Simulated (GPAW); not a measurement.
**CdTe (F-43m): G0W0 on several meshes in GPAW**

How does the mesh move the gap of CdTe (F-43m)?

Program: GPAW 26.7.0. Level of theory: LDA and many-body steps on it, plane waves. Results are calculated unless marked as measured.

The database entry behind the starting cell differs from later determinations by our own check (an axis about 1.1 % short against later determinations), so it need not match the best structure at ambient conditions.

## 1. The structure

Symmetry: F-43m, No. 216, cubic system. The conventional cell has a = 6.410 Å, b = 6.410 Å, c = 6.410 Å, α = 90.00°, β = 90.00°, γ = 90.00°. Nearest to Cd lie 4 Te at 2.78 Å. Nearest to Te lie 4 Cd at 2.78 Å. Farther neighbours and most contacts between anions are not listed.

Structure file:

```
Cd Te
1.0
     0.00000    3.20500    3.20500
     3.20500    0.00000    3.20500
     3.20500    3.20500    0.00000
Cd Te
1 1
Cartesian
  0.0000 0.0000 0.0000
  1.6025 1.6025 1.6025
```

The cell and positions come from the Crystallography Open Database and are kept as given unless a step says otherwise. Spin-orbit coupling is left out unless a step names it.

## 2. Empty states on the mesh, 4×4×4 mesh, 786 bands

This step: GPAW 26.7.0; DFT, LDA, plane waves, PAW.

The sums over transitions need many empty states on a uniform mesh; this step solves for them.

The input, run.py:

```python
import json
import numpy as np
from gpaw.mpi import world
from gpaw import GPAW

calc = GPAW('gs.gpw').fixed_density(kpts={'size': (4, 4, 4), 'gamma': True},
    parallel={'domain': 1, 'band': 1},
    txt='nscf.txt')
calc.diagonalize_full_hamiltonian(nbands=786)
calc.write('full.gpw', mode='all')
res = {}
kpts = calc.get_ibz_k_points()
res['kpts'] = kpts
res['eigenvalues'] = [calc.get_eigenvalues(kpt=k) for k in range(len(kpts))]
res['n_electrons'] = calc.get_number_of_electrons()

if world.rank == 0:
    with open('result.json', 'w') as f:
        json.dump(res, f, default=lambda x: x.tolist())
```

Run with:

```sh
$ mpirun -n 4 gpaw python run.py
```

Numbers of over 12 decimals in the logs are rounded to 6 here.

The program printed:

```text
Diagonalizing LCAO Hamiltonian
Converting LCAO to pw mode
convergence criteria:
- Maximum integral of absolute [eigenst]ate change: 4e-08 eV^2 / valence electron
maximum number of iterations: 100

SCF iterations
|iter     |     time |      energy | eigst |  dens |
|iter:   1|  |             | +0.73 |       |
|iter:   2|  |             | -0.48 |       |
|iter:   3|  |             | -2.09 |       |
|iter:   4|  |             | -3.37 |       |
|iter:   5|  |             | -4.64 |       |
|iter:   6|  |             | -5.82 |       |
|iter:   7|  |             | -7.04 |       |
|iter:   8|  |             | -7.56c|       |
SCF steps: 8
  __  _  _
 | _ |_)|_||  |
 |__||  | ||/\| - 26.7.0

Input parameters:
  mode=PW(ecut=450.000000),
  convergence={'density': 1e-06, 'bands': -3},
  gpts=array([24, 24, 24]),
  kpts=MonkhorstPack(size=(4, 4, 4), gamma=True),
  maxiter=100,
  nbands=16,
  occupations=Occupations(name='fermi-dirac', width=0.001, fixmagmom=False),
  parallel={'domain': 1, 'band': 1},
  xc=XC(name='LDA')
Matrix size: 1427x1427
# Writing to full.gpw (mode='all')
  [... matrices ...]

timing:  # [seconds]
  Total: 4.050  # ━━━━━━━━━━━━━━━━━━━━━━━━━━━━━━━━━━━━━━━━━━━━━━━━━━━━━━━━━━━
```

Wall time 7.2 s (4 MPI ranks of Intel Xeon 6975P-C (Granite Rapids), shared host); peak memory 1.4 GiB; 28 s of CPU time.

Numbers from this step:

| Property | Result |
| --- | --- |
| gap | 0.6080 eV |
| k of the valence top | 0, 0, 0 |
| k of the conduction bottom | 0, 0, 0 |
| least direct gap | 0.6080 eV |
| k points computed | 8 |
| lowest point of the top converged band, above the valence top | 288.3022 eV |

On this mesh the gap is 0.608 eV.

## 3. 4×4×4

G0W0 replaces the xc potential by the self-energy, built once from these orbitals. Only a window of levels is corrected, while the sums run over the empty bands that the input names.

This step: G0W0 on LDA, plane waves, PAW.

The input, run.py:

```python
import json
import numpy as np
from gpaw.mpi import world
from gpaw.response.g0w0 import G0W0

gw = G0W0('full.gpw',
    filename='gw',
    kpts=[0],
    bands=(7, 11),
    ecut=90,
    nbands=127,
    integrate_gamma='WS',
    ppa=True)
gw.calculate()
res = {mode: {k: v for k, v in r.items() if k != 'sigma_eskwn'}
       for mode, r in gw.all_results.items()}

if world.rank == 0:
    with open('result.json', 'w') as f:
        json.dump(res, f, default=lambda x: x.tolist())
```

Run with:

```sh
$ mpirun -n 4 gpaw python run.py
```

The program printed:

```text
Using integrator: PointIntegrator
FrequencyGridDescriptor(from 0.000+0.000j to 0.000+27.211j eV, 2 points)
Nonperiodic BCs:  [False False False]
Using integrator: PointIntegrator
FrequencyGridDescriptor(from 0.000+0.000j to 0.000+27.211j eV, 2 points)
Nonperiodic BCs:  [False False False]
  ___  _ _ _
 |   || | | |
 | | || | | |
 |__ ||_____|
 |___|

BZ k-points: Symmetries present (total): 24

  [... matrices ...]
64 k-points: 4 x 4 x 4 Monkhorst-Pack grid + [1/8,1/8,1/8]
8 k-points in the irreducible part of the Brillouin zone
       k-points in crystal coordinates                weights
   0:     0.00000000    0.00000000    0.00000000          1/64
   1:     0.25000000    0.25000000    0.00000000          6/64
   2:     0.25000000    0.25000000    0.25000000          8/64
   3:     0.50000000    0.25000000   -0.25000000          6/64
   4:     0.50000000    0.25000000    0.25000000         12/64
   5:     0.50000000    0.50000000    0.00000000          3/64
   6:     0.50000000    0.50000000    0.25000000         24/64
   7:     0.50000000    0.50000000    0.50000000          4/64

Distributing spins, k-points and bands (1 x 1 x 4) over 4 processes
Number of blocks: 1

Quasi particle states:
k-points (IBZ indices): [0]
Band range: (7, 11)
  [... matrices ...]
Computational parameters:
Plane wave cut-off: 90 eV
Number of bands: 127
Coulomb cutoff: None
Broadening: 0.1 eV

fxc modes: GW
Kernel: RPA
Using Godby-Needs plasmon-pole approximation:
  Fitting energy: i*E0, E0 = 1.000 Hartree
Summing all q:

Calculating screened Coulomb potential
No Coulomb truncation
FrequencyGridDescriptor(from 0.000+0.000j to 0.000+27.211j eV, 2 points)
Removing empty qpoint cache files...

Calculating chi0 body with:
    Ground state adapter containing:
    Number of spins: 1
    Number of kpoints: 64
    Number of irreducible kpoints: 8
    Number of completely occupied states: 9
    Number of partially occupied states: 9
    Occupied states memory: 1.8984375 M / cpu

    Linear response parametrization:
    q_c: [0.0, 0.0, 0.0]
    Number of frequency points: 2
    Planewave cutoff: 90.0
    Number of bands: 127
    Number of planewaves: 137
    Broadening (eta): 1e-06
    comm.size: 4
    kncomm.size: 4
    blockcomm.size: 1

    Memory estimate of potentially large arrays:
        chi0_wGG: 0.572784 M / cpu
Integrating chi0 body.

Symmetries of q_c:
    Direct symmetries (Uq -> q): 24
    Indirect symmetries (TUq -> q): 24
In total 48 allowed symmetries.

  [... matrices ...]
8 groups of equivalent kpoints. 87.5% reduction.

Integral kind: response function
Integrating chi0 head and wings.

Symmetries of q_c:
    Direct symmetries (Uq -> q): 24
    Indirect symmetries (TUq -> q): 24
In total 48 allowed symmetries.

  [... matrices ...]
8 groups of equivalent kpoints. 87.5% reduction.

Integral kind: response function wings

Calculating chi0 body with:
    Ground state adapter containing:
    Number of spins: 1
    Number of kpoints: 64
    Number of irreducible kpoints: 8
    Number of completely occupied states: 9
    Number of partially occupied states: 9
    Occupied states memory: 1.8984375 M / cpu

    Linear response parametrization:
[... the further q-points ...]

Results:
f:      Occupation numbers
eps:     KS-eigenvalues [eV]
vxc:     KS vxc [eV]
exx:     Exact exchange [eV]
sigma:   Self-energies [eV]
dsigma:  Self-energy derivatives
Z:       Renormalization factors
qp:      QP-energies [eV]

k-point 0 (0): (0.000, 0.000, 0.000)                GW
band       f     eps     vxc     exx   sigma  dsigma       Z      qp
                                                                   GW
   7   1.000   3.777 -16.571 -18.178   1.427  -0.263   0.792   3.636
   8   1.000   3.777 -16.571 -18.178   1.427  -0.263   0.792   3.636
   9   0.000   4.385 -13.972  -9.625  -3.374  -0.243   0.804   5.167
  10   0.000   8.267 -11.406  -6.804  -4.020  -0.254   0.797   8.731
```

Run time: 17 s. Hardware: 4 MPI ranks; peak memory 1.3 GiB; 69 s of CPU time.

This step gave:

- G0W0 gap on the points computed: 1.531 eV
- least direct G0W0 gap on the computed points: 1.531 eV
- Z at the valence top: 0.7921
- Z at the conduction bottom: 0.8042
- starting gap on the mesh: 0.6080 eV
- k of the valence top: 0, 0, 0
- k of the conduction bottom: 0, 0, 0

The gap on the mesh goes from 0.61 eV to 1.53 eV, a correction of +0.92 eV.

## 4. Empty states on the mesh, 6×6×6 mesh, 137 bands

This step: DFT, LDA, plane waves, PAW.

The input, run.py:

```python
import json
import numpy as np
from gpaw.mpi import world
from gpaw import GPAW

calc = GPAW('gs.gpw').fixed_density(kpts={'size': (6, 6, 6), 'gamma': True},
    parallel={'domain': 1, 'band': 1},
    txt='nscf.txt')
calc.diagonalize_full_hamiltonian(nbands=137)
calc.write('full.gpw', mode='all')
res = {}
kpts = calc.get_ibz_k_points()
res['kpts'] = kpts
res['eigenvalues'] = [calc.get_eigenvalues(kpt=k) for k in range(len(kpts))]
res['n_electrons'] = calc.get_number_of_electrons()

if world.rank == 0:
    with open('result.json', 'w') as f:
        json.dump(res, f, default=lambda x: x.tolist())
```

Run with:

```sh
$ mpirun -n 4 gpaw python run.py
```

The program printed:

```text
Diagonalizing LCAO Hamiltonian
Converting LCAO to pw mode
convergence criteria:
- Maximum integral of absolute [eigenst]ate change: 4e-08 eV^2 / valence electron
maximum number of iterations: 100

SCF iterations
|iter     |     time |      energy | eigst |  dens |
|iter:   1|  |             | +0.71 |       |
|iter:   2|  |             | -0.49 |       |
|iter:   3|  |             | -2.09 |       |
|iter:   4|  |             | -3.39 |       |
|iter:   5|  |             | -4.69 |       |
|iter:   6|  |             | -5.84 |       |
|iter:   7|  |             | -7.02 |       |
|iter:   8|  |             | -7.78c|       |
SCF steps: 8
  __  _  _
 | _ |_)|_||  |
 |__||  | ||/\| - 26.7.0

Input parameters:
  mode=PW(ecut=450.000000),
  convergence={'density': 1e-06, 'bands': -3},
  gpts=array([24, 24, 24]),
  kpts=MonkhorstPack(size=(6, 6, 6), gamma=True),
  maxiter=100,
  nbands=16,
  occupations=Occupations(name='fermi-dirac', width=0.001, fixmagmom=False),
  parallel={'domain': 1, 'band': 1},
  xc=XC(name='LDA')
Matrix size: 1431x1431
# Writing to full.gpw (mode='all')
  [... matrices ...]

timing:  # [seconds]
  Total: 5.570  # ━━━━━━━━━━━━━━━━━━━━━━━━━━━━━━━━━━━━━━━━━━━━━━━━━━━━━━━━━━━
```

Wall time 9 s (4 MPI ranks); peak memory 1.6 GiB; 35 s of CPU time.

Numbers from this step:

| Property | Result |
| --- | --- |
| gap | 0.6080 eV |
| k of the valence top | 0, 0, 0 |
| k of the conduction bottom | 0, 0, 0 |
| least direct gap | 0.6080 eV |
| k points computed | 16 |
| lowest point of the top converged band, above the valence top | 79.8902 eV |

On this mesh the gap is 0.608 eV.

## 5. 6×6×6

This step: G0W0 on LDA, plane waves, PAW.

The input, run.py:

```python
import json
import numpy as np
from gpaw.mpi import world
from gpaw.response.g0w0 import G0W0

gw = G0W0('full.gpw',
    filename='gw',
    kpts=[0],
    bands=(7, 11),
    ecut=90,
    nbands=127,
    integrate_gamma='WS',
    ppa=True)
gw.calculate()
res = {mode: {k: v for k, v in r.items() if k != 'sigma_eskwn'}
       for mode, r in gw.all_results.items()}

if world.rank == 0:
    with open('result.json', 'w') as f:
        json.dump(res, f, default=lambda x: x.tolist())
```

Run with:

```sh
$ mpirun -n 4 gpaw python run.py
```

The program printed:

```text
Using integrator: PointIntegrator
FrequencyGridDescriptor(from 0.000+0.000j to 0.000+27.211j eV, 2 points)
Nonperiodic BCs:  [False False False]
Using integrator: PointIntegrator
FrequencyGridDescriptor(from 0.000+0.000j to 0.000+27.211j eV, 2 points)
Nonperiodic BCs:  [False False False]
  ___  _ _ _
 |   || | | |
 | | || | | |
 |__ ||_____|
 |___|

BZ k-points: Symmetries present (total): 24

  [... matrices ...]
216 k-points: 6 x 6 x 6 Monkhorst-Pack grid + [1/12,1/12,1/12]
16 k-points in the irreducible part of the Brillouin zone
       k-points in crystal coordinates                weights
   0:     0.00000000    0.00000000    0.00000000          1/216
   1:     0.16666667    0.16666667    0.00000000          6/216
   2:     0.16666667    0.16666667    0.16666667          8/216
[...]
9:     0.50000000    0.33333333   -0.16666667         12/216
          ...
  15:     0.50000000    0.50000000    0.50000000          4/216

Distributing spins, k-points and bands (1 x 1 x 4) over 4 processes
Number of blocks: 1

Quasi particle states:
k-points (IBZ indices): [0]
Band range: (7, 11)
  [... matrices ...]
Computational parameters:
Plane wave cut-off: 90 eV
Number of bands: 127
Coulomb cutoff: None
Broadening: 0.1 eV

fxc modes: GW
Kernel: RPA
Using Godby-Needs plasmon-pole approximation:
  Fitting energy: i*E0, E0 = 1.000 Hartree
Summing all q:

Calculating screened Coulomb potential
No Coulomb truncation
FrequencyGridDescriptor(from 0.000+0.000j to 0.000+27.211j eV, 2 points)
Removing empty qpoint cache files...

Calculating chi0 body with:
    Ground state adapter containing:
    Number of spins: 1
    Number of kpoints: 216
    Number of irreducible kpoints: 16
    Number of completely occupied states: 9
    Number of partially occupied states: 9
    Occupied states memory: 1.8984375 M / cpu

    Linear response parametrization:
    q_c: [1.3877787807814457e-17, 1.3877787807814457e-17, 1.3877787807814457e-17]
    Number of frequency points: 2
    Planewave cutoff: 90.0
    Number of bands: 127
    Number of planewaves: 137
    Broadening (eta): 1e-06
    comm.size: 4
    kncomm.size: 4
    blockcomm.size: 1

    Memory estimate of potentially large arrays:
        chi0_wGG: 0.572784 M / cpu
Integrating chi0 body.

Symmetries of q_c:
    Direct symmetries (Uq -> q): 24
    Indirect symmetries (TUq -> q): 24
In total 48 allowed symmetries.

  [... matrices ...]
16 groups of equivalent kpoints. 92.592593% reduction.

Integral kind: response function
Integrating chi0 head and wings.

Symmetries of q_c:
    Direct symmetries (Uq -> q): 24
    Indirect symmetries (TUq -> q): 24
In total 48 allowed symmetries.

  [... matrices ...]
16 groups of equivalent kpoints. 92.592593% reduction.

Integral kind: response function wings

Calculating chi0 body with:
    Ground state adapter containing:
    Number of spins: 1
    Number of kpoints: 216
    Number of irreducible kpoints: 16
    Number of completely occupied states: 9
    Number of partially occupied states: 9
[... the further q-points ...]

Results:
f:      Occupation numbers
eps:     KS-eigenvalues [eV]
vxc:     KS vxc [eV]
exx:     Exact exchange [eV]
sigma:   Self-energies [eV]
dsigma:  Self-energy derivatives
Z:       Renormalization factors
qp:      QP-energies [eV]

k-point 0 (0): (0.000, 0.000, 0.000)                GW
band       f     eps     vxc     exx   sigma  dsigma       Z      qp
                                                                   GW
   7   1.000   3.777 -16.571 -18.010   1.253  -0.259   0.794   3.630
   8   1.000   3.777 -16.571 -18.010   1.253  -0.259   0.794   3.630
   9   0.000   4.385 -13.972  -9.920  -3.086  -0.239   0.807   5.164
  10   0.000   8.267 -11.406  -6.844  -3.952  -0.251   0.799   8.755
```

It took 73 s on 4 MPI ranks; peak memory 1.4 GiB; 4.9 min of CPU time.

Numbers from this step:

- G0W0 gap on the points computed: 1.534 eV
- least direct G0W0 gap on the computed points: 1.534 eV
- Z at the valence top: 0.7943
- Z at the conduction bottom: 0.8071
- starting gap on the mesh: 0.6080 eV
- k of the valence top: 0, 0, 0
- k of the conduction bottom: 0, 0, 0

Against G0W0 in GPAW (4×4×4 mesh, 127 bands, screening to 90 eV, Godby-Needs plasmon pole), the gap moves by +0.002 eV.

## 6. Side by side

Times are wall times on 4 MPI ranks of Intel Xeon 6975P-C (Granite Rapids), shared host, good to a factor of about two.

```tsv
run	mesh	bands	screening cutoff (eV)	DFT gap (eV)	gap on the mesh (eV)	direct (eV)	time
4×4×4	4×4×4	127	90	0.608	1.531	1.531	17 s
6×6×6	6×6×6	127	90	0.608	1.534	1.534	73 s
```

## 7. Summary of results

| Property | Result |
| --- | --- |
| 4×4×4 | 1.531 eV |
| 6×6×6 | 1.534 eV |
| known limits | not at the basis limit; no spin-orbit coupling; coarse k mesh |

6×6×6: +0.002 eV against 4×4×4. Bands and cutoff are finite, so the gap is not at the basis limit. The miss can reach some tenths of an eV and take either sign; the mesh is an error of its own. These stock PAW sets were not made for GW; the filled d or f shell of Te lies in the frozen core, which bears on start and correction. In the G0W0 runs levels were corrected at 1 k point alone, so a gap called «on the mesh» is the least over those, and an edge elsewhere would be missed. The 4×4×4 mesh is coarse for this cell, which bears on the long-range parts of exchange and screening. The many-body steps are scalar-relativistic: spin-orbit coupling is not in them.

[Paths, hosts, dates, memory and timing lines, banners, echoed tables and standing remarks are left out of the program output.]

[Logs are printed without paths, hosts, clocks, repeated set-up lines and the standing remarks that a program may print on its own settings, such as how far it seeks lower states.]

[Runs of the session that timed out or met a known fault of the program may be left out.]

[Hosts, paths, dates, database ids (printed as entryN), source tags and the programs' standing remarks are cut or masked in the printed files.]
